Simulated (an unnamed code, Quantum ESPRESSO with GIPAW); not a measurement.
# SrZrO3: reducing one 87Sr shielding tensor by hand

A GIPAW calculation (PBEsol, plane-wave PAW, Quantum ESPRESSO with GIPAW in a patched development version; no macroscopic shape term) gives this shielding tensor, in ppm and Cartesian axes, for one Sr site of SrZrO3 (atom 3; SrO12; site symmetry mmm):

```
   2901.27       61.38        0.00
     61.38     2901.27        0.00
      0.00        0.00     2934.76
```

The cell is the P4/mbm form of a database entry, atoms relaxed, static and at 0 K.

**Task.** Find the isotropic shielding, the principal values, span and skew, and the reduced anisotropy and asymmetry.

1. The isotropic value is a third of the trace: (2901.27 + 2901.27 + 2934.76) / 3 = 2912.4 ppm.

2. Line positions depend to first order on the symmetric part alone, (σ + σᵀ)/2, which here differs from the tensor by rounding at most. Less the isotropic value it is

```
    -11.16       61.38        0.00
     61.38      -11.16        0.00
      0.00        0.00       22.33
```

3. For this traceless matrix D, let p = tr(D²)/6 = 1380 and q = det(D)/2 = -40667. With φ = arccos(q / p^(3/2)) / 3 = 47.49°, the eigenvalues are 2√p cos(φ + 120°·m): 50.2, 22.3 and -72.5. So σ11 = 2839.9, σ22 = 2934.8 and σ33 = 2962.7 ppm.

4. Span Ω = σ33 − σ11 = 122.8 ppm. Skew κ = 3(σ_iso − σ22)/Ω = -0.55.

5. In the Haeberlen order, zz is the value farthest from σ_iso (2839.9), yy the nearest (2934.8). The reduced anisotropy is σ_zz − σ_iso = -72.5 ppm and η = (σ_yy − σ_xx)/(σ_zz − σ_iso) = 0.38.

6. From the shielding alone, a static powder pattern of a rigid site is 122.8 ppm wide, with its peak 27.9 ppm from the most shielded edge; the quadrupolar coupling of this nucleus reshapes it and can swamp it.

Measured cost of this study's runs, whether or not they are used above (PBEsol, SrZrO3, 10 atoms, k-mesh 4×4×6, cutoff 55 Ry), all on 4 MPI ranks of Intel Xeon Platinum 8488C (Sapphire Rapids), shared host:

| program | run | wall time |
| --- | --- | --- |
| Quantum ESPRESSO's pw.x | SCF | 95 s |
| Quantum ESPRESSO's gipaw.x | NMR shieldings | 7.5 min |

Each time is that of one step. Some steps read the files of earlier runs, which need not all be listed here.

[Banner, clock, file and message-heading lines were taken out of the pw.x and gipaw.x logs.]

[Logs are printed without paths, hosts, clocks, repeated set-up lines and the standing remarks that a program may print on its own settings, such as how far it seeks lower states.]

[Hosts, paths, dates, database ids (printed as entryN), source tags and the programs' standing remarks are cut or masked in the printed files.]

[This study's Quantum ESPRESSO runs used a patched development version (8.0dev).]
